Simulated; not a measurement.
# The (211) face of fcc Ca (16-atom slab): surface electronic structure, part 3 of 3

How far below the vacuum do the levels of the (211) face of fcc Ca (16-atom slab) lie, and where along the normal do they sit?

DFT, PBEsol, plane-wave PAW, default files, scalar-relativistic.

So far, work function, upper face (eV): step 3 (relaxing the atoms) 2.78.

### Step 4. Layer-resolved bands, DOS and potential (continued)

From the Fermi level. Planar mean, electrostatic potential against z:

```
z (Å)  planar mean, electrostatic potential (eV)
    0                                       2.78
    1                                       2.78
    2                                       2.78
    3                                       2.78
    4                                       2.78
    5                                       2.76
    6                                       2.66
    7                                       2.04
    8                                      -1.19
    9                                      -3.46
   10                                      -3.37
   11                                      -2.69
   12                                      -2.84
   13                                      -3.08
   14                                      -2.80
   15                                      -2.84
   16                                      -2.92
   17                                      -2.88
   18                                      -2.73
   19                                      -2.67
   20                                      -3.04
   21                                      -2.83
   22                                      -2.70
   23                                      -3.34
   24                                      -3.52
   25                                      -1.76
   26                                       1.89
   27                                       2.63
   28                                       2.76
   29                                       2.78
   30                                       2.78
   31                                       2.78
   32                                       2.78
```

Sums over each group's atoms; left-over states aren't shared out by site. Site centres, by row:

```
       group  element  shell  occupied states  centre of occupied part (eV)  centre up to the window's top (eV)
     layer 1       Ca     4s            1.506                        -1.598                              -1.301
     layer 1       Ca     3p            5.992                        -23.59                              -23.59
     layer 1       Ca     4p         0.006576                        -1.727                              -1.528
     layer 2       Ca     4s            1.505                        -1.686                              -1.478
     layer 2       Ca     3p             5.99                        -23.29                              -23.29
     layer 2       Ca     4p         0.008078                        -1.805                              -1.676
     layer 3       Ca     4s            1.497                        -1.732                              -1.523
     layer 3       Ca     3p             5.99                        -23.17                              -23.17
     layer 3       Ca     4p         0.008636                         -1.84                              -1.702
      middle       Ca     4s             6.01                        -1.776                              -1.625
      middle       Ca     3p            23.95                        -22.97                              -22.97
      middle       Ca     4p          0.03986                        -1.903                              -1.791
other layers       Ca     4s            13.57                         -1.76                               -1.58
other layers       Ca     3p             53.9                        -23.02                              -23.02
other layers       Ca     4p          0.08769                        -1.901                              -1.777
```

Recipe: projected DOS times atomic cross section and asymmetry factor (linear light, 54.7° from the polarisation), occupied states only, Fermi edge at 20 K, a Lorentzian width of 0.05 eV growing by 0.03 eV per eV of binding energy, and a resolution of 0.6 eV. Each atom is damped by exp[−depth/(λ cos θ)], θ = 0° from the normal, λ from the universal curve. Curves are cut 10 eV under the photon energy, above any shell that the free atom's threshold puts out of reach, or at the lower edge of the window: 11.2 eV at 21.2 eV, 25.6 eV at 40.8 eV, 25.6 eV at 100 eV, 25.6 eV at 1486.7 eV and 25.6 eV at 9251.7 eV. A star in tables and legends marks shells that hold the states left over by the projection (6.2 % of the filled ones), a stand-in for orbitals that the files don't project on. Matrix elements of the solid and inelastic losses aren't modelled, nor non-dipole terms, which matter above 3 keV.

Share of each shell in the spectrum's area (%), by photon energy:

```
 shell  21.2 eV  40.8 eV  100 eV  1486.7 eV  9251.7 eV
 Ca 4s      7.2      3.0     1.9        3.6       15.2
 Ca 3p      0.0     68.2    90.2       96.2       84.8
Ca 3d*     92.8     28.8     7.8        0.2        0.0
```

Cross sections used, in Mb an electron:

```
 shell  21.2 eV  40.8 eV  100 eV  1486.7 eV  9251.7 eV
 Ca 4s    0.084    0.055   0.018     1.7e-4     2.2e-6
 Ca 3p        -     0.31    0.22     0.0011     3.2e-6
Ca 3d*      3.3      1.6    0.23     3.2e-5     1.3e-8
```

Regions along c: top from 22.1 to 28.7 Å, middle from 14.0 to 19.1 Å.

States with weight above 0.08 nearest the zero at (½,0) of the zone, within the window kept, -3.9 to 1.8 eV (levels that the program groups as degenerate share a row):

```
E (eV)  weight, total  weight, top  weight, middle
 -0.53           2.00         0.45            0.48
 -0.47           2.00         0.18            0.75
 -0.43           2.00         0.29            0.47
 -0.35           2.00         0.27            0.76
 -0.29           2.00         0.45            0.41
 -0.01           2.00         0.41            0.59
  0.08           2.00         0.40            0.53
  0.27           2.00         0.53            0.47
  0.38           2.00         0.38            0.50
  0.52           2.00         0.40            0.64
```

States with weight above 0.08 nearest the zero at (½,½) of the zone, within the window kept, -3.9 to 1.8 eV (levels that the program groups as degenerate share a row):

```
E (eV)  weight, total  weight, top  weight, middle
 -0.56           2.00         0.44            0.55
 -0.17           2.00         0.46            0.67
 -0.06           2.00         0.28            0.79
  0.15           2.00         0.44            0.49
  0.27           2.00         0.56            0.30
  0.43           2.00         0.55            0.17
  0.51           2.00         0.27            0.47
  0.55           2.00         0.31            0.73
  0.60           2.00         0.30            0.94
  0.66           2.00         0.39            0.41
```

The largest force component on a free atom is 0.016 eV/Å, so the atoms are at rest for these settings too. At the Fermi level the DOS is 21.53 states/eV a cell.

### Step 5. Results

```json
{
 "work function": "2.78 eV"
}
```

What this shows: The Fermi level of the (211) face of fcc Ca (16-atom slab) lies 2.78 eV below the vacuum. Only the strongest levels a point were stored, too few to count surface states. At 21.2 eV the valence spectrum has its highest listed peak within 10.8 eV at 0.2 eV (Ca 3d*). At 1486.7 eV the valence spectrum has its highest listed peak within 13 eV at 0.8 eV (Ca 4s), and the deeper Ca 3p line at 23.1 eV is higher still (without the spin–orbit splitting that a measurement shows). The shell named is the one with most of the intensity, cross sections included, not always the one with most states there. In the main run, from 1486.7 eV towards hard X-rays the Ca 4s share grows by 12 points, as its cross section falls more slowly with photon energy than those of the shells it gains on.

Run times and hardware (PBEsol, Ca, cutoff 420 eV), on shared hosts:

| run | atoms | k-mesh | hardware | wall time |
| --- | --- | --- | --- | --- |
| relaxation of atoms | 16 | 10×10×1 | 4 threads of Arm Neoverse V1 | 6.1 min |
| SCF, states at listed k-points, fields at the nuclei and DOS | 16 | 12×12×1 | 4 threads of Arm Neoverse V1 | 6.3 min |
| SCF | 1 | 8×8×8 | 4 threads of Intel Xeon Platinum 8488C (Sapphire Rapids) | 1.4 s |

[Logs are printed without paths, hosts, clocks, repeated set-up lines and the standing remarks that a program may print on its own settings, such as how far it seeks lower states.]

[Hosts, paths, dates, database ids (printed as entryN), source tags and the programs' standing remarks are cut or masked in the printed files.]

[Maps of the electrostatic potential energy from the program leave out the sawtooth potential of an applied field or a dipole correction, so their vacuum need not be flat; work functions include it.]
